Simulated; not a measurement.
**Angle-resolved view of the (110) face of bcc Ta (6-atom slab)**

Wanted: the bands by layer, the work function or ionisation potential, and valence spectra of the (110) face of bcc Ta (6-atom slab). Spin–orbit coupling is left out of the bands unless a step names it.

Method: DFT, PBEsol, plane-wave PAW, default files, scalar-relativistic.

### Step 1. Set-up

The cell holds 6 atoms: 6 Ta. Cell: a = 2.860 Å, b = 4.671 Å, c = 24.676 Å, α = 90.0°, β = 90.0°, γ = 144.7°. It derives from Ta. How the cell was made: stoichiometric; both faces alike. Regions: L1, 1 atom (1 Ta); L2, 1 atom (1 Ta); L3, 1 atom (1 Ta); mid, 1 atom (1 Ta); rest, 2 atoms (2 Ta). Vacuum lies along c.

Structure file:

```cif
data_structure
_symmetry_space_group_name_H-M 'P 1'
_symmetry_Int_Tables_number 1
_cell_length_a 2.8601
_cell_length_b 4.6705
_cell_length_c 24.6763
_cell_angle_alpha 90.000
_cell_angle_beta 90.000
_cell_angle_gamma 144.736
_cell_volume 190.31
loop_
_atom_site_label
_atom_site_type_symbol
_atom_site_fract_x
_atom_site_fract_y
_atom_site_fract_z
_atom_site_occupancy
Ta1 Ta 0.00000 0.00000 0.73659 1
Ta2 Ta 0.00000 0.50000 0.64195 1
Ta3 Ta 0.00000 0.00000 0.54732 1
Ta4 Ta 0.00000 0.50000 0.45268 1
Ta5 Ta 0.00000 0.00000 0.35805 1
Ta6 Ta 0.00000 0.50000 0.26341 1
```

### Step 2. Relaxation

Levels and vacuum steps follow bond lengths, so the atoms are relaxed first. 2 atoms are held to stand for the bulk.

input.yaml

```yaml
crystal:
  lattice:
    - [2.8601008575, 0.0, 0.0]
    - [-3.81346781, 2.6965289483, 0.0]
    - [0.0, 0.0, 24.6763128564]
  atoms:
    - { symbol: Ta, position: [1.0, 1.0, 0.736589496] }
    - { symbol: Ta, position: [1.0, 0.5, 0.641953698] }
    - { symbol: Ta, position: [1.0, 1.0, 0.547317899] }
    - { symbol: Ta, position: [1.0, 0.5, 0.452682101] }
    - { symbol: Ta, position: [1.0, 1.0, 0.358046302] }
    - { symbol: Ta, position: [1.0, 0.5, 0.263410504] }
kpoints:
  mp_grid: { grid: [18, 18, 1] }
scf:
  occupations: { method: fermi_dirac, width: 0.05 }
  n_extra_bands: 8
hamiltonian:
  xc: pbesol
  pseudopotentials: { kind: paw }
output:
  forces: true
  write_potential: true
  volumetric_format: []
relax:
  f_tol: 0.03
  max_steps: 45
  constraints: [{ sites: [2, 3] }]
```

Run with:

```
dft run input.yaml --threads 4 --pin off --max-ram 10240MiB --backend cpu --events-out ev --progress --plain --runs-dir out
```

Numbers of over 12 decimals in the logs are rounded to 6 here.

Log:

```text
scf.n_extra_bands = 8 over 39 filled bands (N_el = 78.0): the run solves 47 bands
Engine: dft, aarch64-unknown-linux-gnu
Pseudopotentials: kind: paw
Pseudopotential: Ta, paw, valence charge 13, recommended cutoff 420 eV (normal), Ta.paw
Functional definition: PBEsol
  exchange = pbesol_x
  correlation = pbesol_c
Crystal: 6 atoms, lattice volume = 190.312 Å³
Basis set: ecut = 420 eV, 3733 PW (Γ), exchange–correlation on 40×64×360 points (8 copies of the dense FFT grid, shifted against one another)
Bands: 47, of which v1, the nominal top of the filled ones, is band 39 counted from 1 (38 counted from 0)
Symmetry: 8 space group operations
Space group: Cmme (ITA 67), of the structure as read, at distance tolerance 5.8e-5 Å
k-points: 91 of 324
Non-local potential: Ta, projectors of the file, l = 0: 3, l = 1: 2, l = 2: 2, l = 3: 1
PAW form: soft (Blöchl's): semilocal exchange-correlation on the pseudo side does not see the compensation charge
PAW frozen core: Ta, regenerated for the run's functional, and the local potential with it (the file was generated under x = pbe(κ = 0.804, μ = 0.219515), c = pbe(β = 0.066725))
PAW one-centre angular grid: Ta, 590 points (default); XC on 64 Gauss nodes
Initial density: superposition of atomic densities (neutral atoms: chi_scale 0, normalization atom), corrected by the library's trained network
Initial wavefunctions: pseudopotential atomic-orbital guess
Functional: x = pbesol(κ = 0.804, μ = 0.123457), c = pbesol(β = 0.046)
SCF iter   1: F=—  HF=-58836.568461 eV  |F-HF|=—  |Δ(HF+E_count)|=         —  Δρ=1.13e-2  dr2=1.13e1  ethr=1.77e-3  ⟨swp⟩=8.6  Hψ=19688  notcnv=0  defer=10
preconditioner: auto → LDOS  [metal: Δε(μ)=0.003 eV  Ē_g=3.897 eV  σ=0.050 eV  W_gap=0.01  n_scr=30 (ndim 8)  ℏωp=14.7 eV  f_vac=0.365  D(μ)=7.64/eV (n_scr^D=66)  β→1.0]
SCF iter   2: F=—  HF=-58836.396619 eV  |F-HF|=—  |Δ(HF+E_count)|=   1.72e-1  Δρ=2.22e-3  dr2=9.07e-3  ethr=1.77e-3  ⟨swp⟩=3.1  Hψ=5463  notcnv=0  defer=57
SCF iter   3: F=—  HF=-58836.397255 eV  |F-HF|=—  |Δ(HF+E_count)|=   6.36e-4  Δρ=7.72e-4  dr2=4.59e-3  ethr=1.16e-5  ⟨swp⟩=3.2  Hψ=9342  notcnv=0  defer=83
SCF iter   4: F=—  HF=-58836.396892 eV  |F-HF|=—  |Δ(HF+E_count)|=   3.64e-4  Δρ=2.12e-4  dr2=2.72e-4  ethr=5.88e-6  ⟨swp⟩=2.2  Hψ=7062  notcnv=0  defer=83
iter 5 did not close the SCF: its close was put off for the readings that it lacked (scf_convergence_deferred on its scf_iter line)
SCF iter   5: F=-58836.396860 eV  HF=-58836.396862 eV  |F-HF|=2.10e-6  |Δ(HF+E_count)|=   2.99e-5  Δρ=4.81e-5  dr2=8.59e-6  ethr=3.49e-7  ⟨swp⟩=2.7  Hψ=7976  notcnv=0  defer=83
SCF iter   6: F=-58836.396864 eV  HF=-58836.396864 eV  |F-HF|=2.01e-7  |Δ(HF+E_count)|=   2.04e-6  Δρ=1.53e-5  dr2=1.19e-6  ethr=1.10e-8  ⟨swp⟩=11.5  Hψ=40755  notcnv=0
SCF 1 converged in 6 iterations: F = -58836.396864 eV  dr2 = 1.19e-6
  greatest PAW one-centre occupation: 1.000 electrons in one spin orbital (limit 2), on the Ta atom at site 3 (counted from 0), in its partial waves of l = 0
relax step   1: F+E_penalty+E_count = -58836.39686364 eV  Δ(F+E_penalty+E_count) = +0.000e0 eV  max|allowed force component| = 6.851e-1 eV/Å  Δτ_max = 0.0000 Å  (6 SCF iters, dr2 threshold 2.25e-5 eV, accepted)
Initial density: handed on by an earlier stage of this run
Initial wavefunctions: those handed on with the density
SCF iter   1: F=—  HF=-58836.664762 eV  |F-HF|=—  |Δ(HF+E_count)|=         —  Δρ=1.44e-2  dr2=2.51e0  ethr=3.10e-3  ⟨swp⟩=6.4  Hψ=11524  notcnv=0  defer=42
preconditioner: auto → LDOS  [metal: Δε(μ)=0.004 eV  Ē_g=4.025 eV  σ=0.050 eV  W_gap=0.02  n_scr=30 (ndim 8)  ℏωp=14.7 eV  f_vac=0.385  D(μ)=7.58/eV (n_scr^D=64)  β→1.0]
SCF iter   2: F=—  HF=-58836.560961 eV  |F-HF|=—  |Δ(HF+E_count)|=   1.04e-1  Δρ=8.96e-3  dr2=6.59e-1  ethr=3.10e-3  ⟨swp⟩=3.5  Hψ=7516  notcnv=0  defer=85
SCF iter   3: F=—  HF=-58836.465141 eV  |F-HF|=—  |Δ(HF+E_count)|=   9.58e-2  Δρ=2.53e-3  dr2=5.76e-2  ethr=8.45e-4  ⟨swp⟩=3.7  Hψ=8287  notcnv=0  defer=85
SCF iter   4: F=—  HF=-58836.457283 eV  |F-HF|=—  |Δ(HF+E_count)|=   7.86e-3  Δρ=6.59e-4  dr2=4.24e-3  ethr=7.38e-5  ⟨swp⟩=2.6  Hψ=8021  notcnv=0  defer=85
SCF iter   5: F=—  HF=-58836.457332 eV  |F-HF|=—  |Δ(HF+E_count)|=   4.87e-5  Δρ=2.30e-4  dr2=2.28e-4  ethr=5.44e-6  ⟨swp⟩=1.8  Hψ=4982  notcnv=0  defer=85
SCF iter   6: F=—  HF=-58836.457291 eV  |F-HF|=—  |Δ(HF+E_count)|=   4.03e-5  Δρ=5.72e-5  dr2=3.03e-5  ethr=2.92e-7  ⟨swp⟩=2.7  Hψ=7917  notcnv=0  defer=85
SCF iter   7: F=-58836.457291 eV  HF=-58836.457293 eV  |F-HF|=1.75e-6  |Δ(HF+E_count)|=   1.91e-6  Δρ=1.92e-5  dr2=3.26e-6  ethr=3.76e-8  ⟨swp⟩=13.5  Hψ=39684  notcnv=0
SCF 2 converged in 7 iterations: F = -58836.457291 eV  dr2 = 3.26e-6
  greatest PAW one-centre occupation: 1.000 electrons in one spin orbital (limit 2), on the Ta atom at site 4 (counted from 0), in its partial waves of l = 0
relax step   2: F+E_penalty+E_count = -58836.45729133 eV  Δ(F+E_penalty+E_count) = -6.043e-2 eV  max|allowed force component| = 7.114e-1 eV/Å  Δτ_max = 0.1947 Å  (7 SCF iters, dr2 threshold 2.93e-5 eV, accepted)
iter 1 solved again at ethr=2.39e-3 eV; its pass at ethr=3.10e-3 eV (dr2=1.87e0 eV) is discarded
SCF iter   1: F=—  HF=-58836.558509 eV  |F-HF|=—  |Δ(HF+E_count)|=         —  Δρ=7.35e-3  dr2=1.92e0  ethr=2.39e-3  ⟨swp⟩=1.0  Hψ=13558  notcnv=0  defer=79
preconditioner: auto → LDOS  [metal: Δε(μ)=0.005 eV  Ē_g=3.966 eV  σ=0.050 eV  W_gap=0.02  n_scr=30 (ndim 8)  ℏωp=14.7 eV  f_vac=0.383  D(μ)=7.48/eV (n_scr^D=64)  β→1.0]
SCF iter   2: F=—  HF=-58836.516760 eV  |F-HF|=—  |Δ(HF+E_count)|=   4.17e-2  Δρ=3.62e-3  dr2=8.10e-2  ethr=2.39e-3  ⟨swp⟩=2.2  Hψ=4720  notcnv=0  defer=79
SCF iter   3: F=—  HF=-58836.503986 eV  |F-HF|=—  |Δ(HF+E_count)|=   1.28e-2  Δρ=1.64e-3  dr2=2.52e-2  ethr=1.04e-4  ⟨swp⟩=3.3  Hψ=8958  notcnv=0  defer=81
SCF iter   4: F=—  HF=-58836.499787 eV  |F-HF|=—  |Δ(HF+E_count)|=   4.20e-3  Δρ=4.49e-4  dr2=2.17e-3  ethr=3.23e-5  ⟨swp⟩=2.1  Hψ=5752  notcnv=0  defer=84
SCF iter   5: F=—  HF=-58836.499518 eV  |F-HF|=—  |Δ(HF+E_count)|=   2.69e-4  Δρ=7.18e-5  dr2=6.54e-5  ethr=2.79e-6  ⟨swp⟩=2.4  Hψ=6690  notcnv=0  defer=84
SCF iter   6: F=-58836.499509 eV  HF=-58836.499513 eV  |F-HF|=3.32e-6  |Δ(HF+E_count)|=   5.66e-6  Δρ=2.05e-5  dr2=4.11e-6  ethr=4.06e-8  ⟨swp⟩=14.4  Hψ=45154  notcnv=0
SCF 3 converged in 6 iterations: F = -58836.499509 eV  dr2 = 4.11e-6
  Residual-converged pass: ⟨swp⟩=1.0  Hψ=4643  notcnv=0  max |occ|·‖R‖ = 7.0e-9 eV (tolerance 1.0e-8 eV)  dr2=4.11e-6  dr2_onsite=1.99e-8  max |Δocc| = 8.1e-10
relax step   3: F+E_penalty+E_count = -58836.49950919 eV  Δ(F+E_penalty+E_count) = -4.222e-2 eV  max|allowed force component| = 1.405e-1 eV/Å  Δτ_max = 0.0770 Å  (6 SCF iters, dr2 threshold 3.16e-5 eV, accepted)
iter 1 solved again at ethr=1.56e-3 eV; its pass at ethr=3.10e-3 eV (dr2=1.22e0 eV) is discarded
SCF iter   1: F=—  HF=-58836.530330 eV  |F-HF|=—  |Δ(HF+E_count)|=         —  Δρ=5.90e-3  dr2=1.28e0  ethr=1.56e-3  ⟨swp⟩=1.1  Hψ=13232  notcnv=0  defer=74
preconditioner: auto → LDOS  [metal: Δε(μ)=0.002 eV  Ē_g=3.908 eV  σ=0.050 eV  W_gap=0.01  n_scr=30 (ndim 8)  ℏωp=14.7 eV  f_vac=0.373  D(μ)=8.16/eV (n_scr^D=74)  β→1.0]
SCF iter   2: F=—  HF=-58836.503660 eV  |F-HF|=—  |Δ(HF+E_count)|=   2.67e-2  Δρ=1.33e-3  dr2=1.34e-2  ethr=1.56e-3  ⟨swp⟩=1.0  Hψ=4206  notcnv=0  defer=74
SCF iter   3: F=—  HF=-58836.502562 eV  |F-HF|=—  |Δ(HF+E_count)|=   1.10e-3  Δρ=7.48e-4  dr2=4.57e-3  ethr=1.72e-5  ⟨swp⟩=3.0  Hψ=8469  notcnv=0  defer=75
SCF iter   4: F=—  HF=-58836.501987 eV  |F-HF|=—  |Δ(HF+E_count)|=   5.75e-4  Δρ=1.36e-4  dr2=7.45e-5  ethr=5.86e-6  ⟨swp⟩=2.0  Hψ=6316  notcnv=0  defer=74
SCF iter   5: F=—  HF=-58836.501823 eV  |F-HF|=—  |Δ(HF+E_count)|=   1.63e-4  Δρ=3.72e-5  dr2=9.40e-6  ethr=9.55e-8  ⟨swp⟩=3.0  Hψ=8082  notcnv=0  defer=74
SCF iter   6: F=—  HF=-58836.501823 eV  |F-HF|=—  |Δ(HF+E_count)|=   2.81e-7  Δρ=1.51e-5  dr2=1.26e-6  ethr=1.58e-9  ⟨swp⟩=13.4  Hψ=39096  notcnv=0
SCF iter   7: F=-58836.501823 eV  HF=-58836.501823 eV  |F-HF|=8.14e-8  |Δ(HF+E_count)|=   1.05e-7  Δρ=5.45e-6  dr2=1.52e-7  ethr=1.58e-9  ⟨swp⟩=12.3  Hψ=36232  notcnv=0
SCF 4 converged in 7 iterations: F = -58836.501823 eV  dr2 = 1.52e-7
relax step   4: F+E_penalty+E_count = -58836.50182267 eV  Δ(F+E_penalty+E_count) = -2.313e-3 eV  max|allowed force component| = 5.900e-2 eV/Å  Δτ_max = 0.0536 Å  (7 SCF iters, dr2 threshold 1.23e-6 eV, accepted)
SCF iter   1: F=—  HF=-58836.508005 eV  |F-HF|=—  |Δ(HF+E_count)|=         —  Δρ=2.48e-3  dr2=2.17e-1  ethr=3.01e-3  ⟨swp⟩=2.3  Hψ=6323  notcnv=0  defer=74
preconditioner: auto → LDOS  [metal: Δε(μ)=0.005 eV  Ē_g=3.946 eV  σ=0.050 eV  W_gap=0.03  n_scr=30 (ndim 8)  ℏωp=14.7 eV  f_vac=0.383  D(μ)=7.73/eV (n_scr^D=70)  β→1.0]
SCF iter   2: F=—  HF=-58836.504711 eV  |F-HF|=—  |Δ(HF+E_count)|=   3.29e-3  Δρ=5.98e-4  dr2=2.27e-3  ethr=2.79e-4  ⟨swp⟩=1.8  Hψ=5181  notcnv=0  defer=77
SCF iter   3: F=—  HF=-58836.504485 eV  |F-HF|=—  |Δ(HF+E_count)|=   2.26e-4  Δρ=3.72e-4  dr2=1.32e-3  ethr=2.91e-6  ⟨swp⟩=3.0  Hψ=7736  notcnv=0  defer=76
SCF iter   4: F=—  HF=-58836.504337 eV  |F-HF|=—  |Δ(HF+E_count)|=   1.47e-4  Δρ=5.87e-5  dr2=1.80e-5  ethr=1.69e-6  ⟨swp⟩=2.1  Hψ=5966  notcnv=0  defer=76
SCF iter   5: F=—  HF=-58836.504177 eV  |F-HF|=—  |Δ(HF+E_count)|=   1.61e-4  Δρ=1.96e-5  dr2=1.16e-6  ethr=2.31e-8  ⟨swp⟩=3.1  Hψ=8392  notcnv=0  defer=76
SCF iter   6: F=—  HF=-58836.504177 eV  |F-HF|=—  |Δ(HF+E_count)|=   1.98e-8  Δρ=6.40e-6  dr2=2.10e-7  ethr=1.28e-10  ⟨swp⟩=12.4  Hψ=36399  notcnv=0
SCF iter   7: F=-58836.504177 eV  HF=-58836.504177 eV  |F-HF|=2.71e-8  |Δ(HF+E_count)|=   1.85e-8  Δρ=2.61e-6  dr2=3.36e-8  ethr=1.28e-10  ⟨swp⟩=11.6  Hψ=33384  notcnv=0
SCF 5 converged in 7 iterations: F = -58836.504177 eV  dr2 = 3.36e-8
relax step   5: F+E_penalty+E_count = -58836.50417665 eV  Δ(F+E_penalty+E_count) = -2.354e-3 eV  max|allowed force component| = 3.928e-3 eV/Å  Δτ_max = 0.0242 Å  (7 SCF iters, accepted)
NSCF: frozen V_eff on 91 k-points
the band table was solved once a step of the walk had ended and its energy, with any forces and stress, was formed, with the checks that follow a solve (23402 applications of the Hamiltonian). They found nothing against the state; the energy, forces and stress were not computed again (output.eigenvalues in the input reference)
WARN: The output density's exchange-correlation potential varies sharply where the density is thin. Do not read a vacuum level from v_tot or v_xc, or from such a field of the output density. On a cell that repeats whose density bears no net charge and no dipole along the vacuum's axis use v_es (v_loc + v_h of the components); under efield.dipole_correction with no amplitude use v_es + v_field, which holds any externa [...]
SCF converged after 7 iterations
Free energy (F): -58836.504177 eV
Harris-Foulkes:  -58836.504177 eV  (|F-HF|=2.71e-8)
Internal energy: -58836.440045 eV  (E = F + TS)
E sigma→0 (E₀):  -58836.472111 eV
Entropy (-TS):   -0.064131 eV (-10.689 meV/atom)
Fermi energy:    8.581428 eV
--- Per-component energies (eV) ---
  E_band       = -1409.659975
  E_kinetic    = 2194.297451
  E_local      = -62569.822139  (includes V_loc(G=0)·N_el)
  E_nonlocal   = 107.097169
  E_hartree    = 30384.376664
  E_xc         = -1298.966712
  E_vxc        = -1219.046292  (∫ρ·V_xc dr)
  E_paw        = -49635.380608  (= ΣΔE_a)
  E_vpaw       = -690.955154  (= ΣTr[D̂ρ^β])
  E_aug_tail   = 0.000864  (compensation charges beyond the density's cutoff)
  E_ewald      = 21980.675386
  E_core_change = 1.281879  (= ΣΔE_core)
  E_smearing   = -0.064131  (= −TS)
  E_closure    = -0.000000  (closes the sum)
  Σ components = -58836.504177   (vs F -58836.504177, Δ=0.00e0)
--- Forces (eV/Å), atoms counted from 1 ---
  atom   1  Ta     0.00000000     0.00000000    -0.00392837
  atom   2  Ta     0.00000000    -0.00000000     0.00288792
  atom   3  Ta     0.00000000     0.00000000    -0.16453672
  atom   4  Ta     0.00000000    -0.00000000     0.16453672
  atom   5  Ta     0.00000000     0.00000000    -0.00288792
  atom   6  Ta     0.00000000    -0.00000000     0.00392837
  max |Σ_I F_I| component: 1.73e-18 eV/Å
--- Band table (eV; the first three rows and the last of 91) ---
  k-point 0: bands = [... 35 lower, 8.2029, 8.8094, 8.8127, 9.0047, 9.2116, 9.2809, 9.2836, 9.6492, ... 4 higher]
  k-point 1: bands = [... 35 lower, 8.2059, 8.6919, 8.8017, 8.9278, 9.1740, 9.2949, 9.3005, 9.5476, ... 4 higher]
  k-point 2: bands = [... 35 lower, 8.1957, 8.4273, 8.6506, 8.8456, 8.9921, 9.1163, 9.4728, 9.5380, ... 4 higher]
  k-point 90: bands = [... 35 lower, 7.6001, 8.8568, 8.9069, 10.3953, 10.5222, 10.6345, 10.7445, 10.8861, ... 4 higher]
--- Relaxed structure (5 steps of the walk, 5 accepted, 0 SCFs on fresh bases) ---
  F+E_penalty+E_count = -58836.50417665 eV   max|allowed force component| = 3.928e-3 eV/Å
  atoms:
    - { symbol: Ta, position: [1.0, 1.000000, 0.729922] }
    - { symbol: Ta, position: [1.0, 0.500000, 0.640597] }
    - { symbol: Ta, position: [1.0, 1.000000, 0.547318] }
    - { symbol: Ta, position: [1.0, 0.500000, 0.452682] }
    - { symbol: Ta, position: [1.0, 1.000000, 0.359403] }
    - { symbol: Ta, position: [1.0, 0.500000, 0.270078] }
```

Run time: 71 s. Hardware: 4 threads of Arm Neoverse V1, shared host; peak memory 0.95 GiB; 4.6 min of CPU time.

The steps of the relaxation:

```tsv
step	energy less that of the first step (eV)	largest force component (eV/Å)
1	0.0000	0.6851
2	-0.0604	0.7114
3	-0.1026	0.1405
4	-0.1050	0.0590
5	-0.1073	0.0039
```

Forces are held to the 8 operations that the run works with; a distortion that breaks them can't arise in this run.

The atoms that moved most (Å):

```tsv
atom	dx	dy	dz	length
Ta1	0.000	0.000	-0.165	0.165
Ta6	0.000	0.000	0.165	0.165
Ta2	0.000	0.000	-0.033	0.033
Ta5	0.000	0.000	0.033	0.033
```

The relaxed structure:

```xyz
6
Lattice="2.8601 0.0000 0.0000 -3.8135 2.6965 0.0000 0.0000 0.0000 24.6763" Properties=species:S:1:pos:R:3
Ta   -0.9534    2.6965   18.0118
Ta    0.9534    1.3483   15.8076
Ta   -0.9534    2.6965   13.5058
Ta    0.9534    1.3483   11.1705
Ta   -0.9534    2.6965    8.8687
Ta    0.9534    1.3483    6.6645
```

Numbers from this step:

```yaml
free_energy: -58836.5042 eV
energy_at_zero_smearing: -58836.4721 eV
smearing_term_ts: 0.06413 eV
fermi_energy: 8.581 eV
symmetry_operations: 8
work_function_upper_face: 4.806 eV
work_function_lower_face: 4.806 eV
```

The relaxation ends 18 meV an atom lower, with a largest force component of 0.0039 eV/Å on the free atoms.

(Part 1 of 3 ends here.)

[Logs are printed without paths, hosts, clocks, repeated set-up lines and the standing remarks that a program may print on its own settings, such as how far it seeks lower states.]

[Hosts, paths, dates, database ids (printed as entryN), source tags and the programs' standing remarks are cut or masked in the printed files.]

[Maps of the electrostatic potential energy from the program leave out the sawtooth potential of an applied field or a dipole correction, so their vacuum need not be flat; work functions include it.]
